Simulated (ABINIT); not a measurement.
AlGaN2 (P3m1), treated twice.

```cif
data_structure
_symmetry_space_group_name_H-M 'P 1'
_symmetry_Int_Tables_number 1
_cell_length_a 3.1453
_cell_length_b 3.1453
_cell_length_c 5.0969
_cell_angle_alpha 90.000
_cell_angle_beta 90.000
_cell_angle_gamma 120.000
_cell_volume 43.67
loop_
_atom_site_label
_atom_site_type_symbol
_atom_site_fract_x
_atom_site_fract_y
_atom_site_fract_z
_atom_site_occupancy
Al1 Al 0.00000 0.00000 0.99926 1
Ga2 Ga 0.66667 0.33333 0.49717 1
N3 N 0.66667 0.33333 0.11180 1
N4 N 0.00000 0.00000 0.62816 1
```

The cell and positions are those that the Materials Project relaxed with its own functionals (PBE, PBE+U or r2SCAN), kept fixed.

The first (ABINIT, G0W0 on LDA, norm-conserving files, 3×3×2 mesh, 34 bands, screening to 87.1 eV, Godby-Needs plasmon pole) moved the gap on the mesh from 2.91 eV to 4.22 eV.

What gap does the second give (ABINIT, QSGW on LDA, norm-conserving files, 3×3×2 mesh, 34 bands, screening to 87.1 eV, Godby-Needs plasmon pole, carried to self-consistency)?

4.76 eV, that is +0.53 eV from the first. Updating levels and orbitals weakens the screening, and without vertex terms the gap overshoots.

The 3×3×2 mesh is coarse for this cell, which bears on the long-range parts of exchange and screening.

In the updated screening the q = 0 part is built from Kohn-Sham bands under a rigid shift, the other q from the quasiparticle levels.

Wall times in the study that this comes from, which may hold more runs than are used here (ABINIT, LDA, AlGaN2, 4 atoms, cutoff 45 Ha), all on 4 MPI ranks of Intel Xeon Platinum 8559C (Emerald Rapids), shared host:

| run | k-mesh | bands | screening cutoff | frequencies | runs | wall time |
| --- | --- | --- | --- | --- | --- | --- |
| SCF | 6×6×4 | – | – | – | 1 | 26 s |
| states at fixed density | 3×3×2 | 38 | – | – | 1 | 8.3 s |
| screening | 3×3×2 | 34 | 3.2 Ha | plasmon pole | 1 | 5 s |
| G0W0 self-energy | 3×3×2 | 34 | 3.2 Ha | plasmon pole | 1 | 3.5 s |
| QSGW self-energy, one cycle | 3×3×2 | 34 | 3.2 Ha | plasmon pole | 5 | 13 s each |
| screening, one cycle | 3×3×2 | 34 | 3.2 Ha | plasmon pole | 8 | 3.6 to 4.8 s each |

Each time is that of one step. Some steps read the files of earlier runs, which need not all be listed here.

[Paths, hosts, dates, memory and timing lines, banners, echoed tables and standing remarks are left out of the program output.]

[Logs are printed without paths, hosts, clocks, repeated set-up lines and the standing remarks that a program may print on its own settings, such as how far it seeks lower states.]

[Runs of the session that timed out or met a known fault of the program may be left out.]

[Hosts, paths, dates, database ids (printed as entryN), source tags and the programs' standing remarks are cut or masked in the printed files.]

[G0W0 gaps are taken among the corrected bands and points alone; a level outside them can change the order at an edge.]

[Where the unnamed code stands beside ABINIT at settings called matched, ABINIT's density can come from a denser mesh and the files from another edition; pairs whose starting gaps differed by over 0.03 eV were left out, so agreement reads better than it is.]
